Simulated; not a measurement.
# AlP (F-43m): optical mode 1 T2, singlet against strain, fitted and tested on a withheld row

The database entry behind the starting cell differs from later determinations by our own check (0.1 to 0.3 % short, probably kX units), so it need not match the best structure at ambient conditions.

System: AlP (F-43m), 1 Al and 1 P in the cell. From the study “AlP (F-43m): modes against biaxial strain in the (001) plane”.

Method: DFT PBE, scalar-relativistic, plane waves, PAW; PAW set soft_1. Settings shared by all rows: cutoff 420 eV. These are harmonic frequencies at zero temperature: anharmonic shifts, linewidths and thermal expansion are left out. Only the zone centre was solved, so an instability at another wavevector cannot show here.

Without the LO-TO term; optical modes are counted from below at rest and tracked from member to member by their patterns, and modes that stay within 0.3 cm⁻¹ of each other stand once; labels, where given, are those at rest; the edges not held and the atoms are relaxed in each cell.

The table, with one value held back:

```
strain (%)  optical mode 1 T2, singlet (cm⁻¹)
        -4                             455.26
        -3                             447.88
        -2                             440.61
        -1                             433.47
         0                             426.46
         1                             419.56
         2                                  ?
         3                             406.18
         4                             399.65
```

**Question.** What optical mode 1 T2, singlet should the row at strain = 2 % hold? Fit a suitable law to the other rows.

**Law.** A mode that keeps its pattern shifts smoothly with strain, linearly at first; a cubic holds the slope and its change. In symbols, ω = c0 + c1 x + c2 x² + c3 x³, x in %, with optical mode 1 T2, singlet in cm⁻¹.

**Fit.** Least squares on 8 rows gives c0 = 426.458, c1 = -6.9509, c2 = 0.062619 and c3 = -1.1307e-6.

```
strain (%)  computed      fit  computed − fit
        -4    455.26  455.264          -0.004
        -3    447.88  447.874           0.006
        -2    440.61  440.610           0.000
        -1    433.47  433.472          -0.002
         0    426.46  426.458           0.002
         1    419.56  419.570          -0.010
         3    406.18  406.169           0.011
         4    399.65  399.656          -0.006
```

At zero strain the mode shifts by -6.95 cm⁻¹, or -1.63 %, for each percent of strain.

**Prediction.** At strain = 2 % the law predicts 412.807 cm⁻¹. The computed value is 412.81 cm⁻¹, within one unit of its last digit of the prediction. The row lies between fitted rows, so this is an interpolation. The miss is of the size of the rounding of the printed values.

Measured cost of this study's runs, whether or not they are used above (PBE, AlP, 2 atoms, cutoff 420 eV), all on 4 threads of Arm Neoverse V1, shared host:

| run | k-mesh | runs | wall time |
| --- | --- | --- | --- |
| cell relaxation | 8×8×8 | 1 | 1.8 s |
| cell relaxation | 12×12×12 | 9 | 1.9 to 7.4 s each |
| DFPT phonons | 12×12×12 | 9 | 17 to 62 s each |

[Logs are printed without paths, hosts, clocks, repeated set-up lines and the standing remarks that a program may print on its own settings, such as how far it seeks lower states.]

[Hosts, paths, dates, database ids (printed as entryN), source tags and the programs' standing remarks are cut or masked in the printed files.]
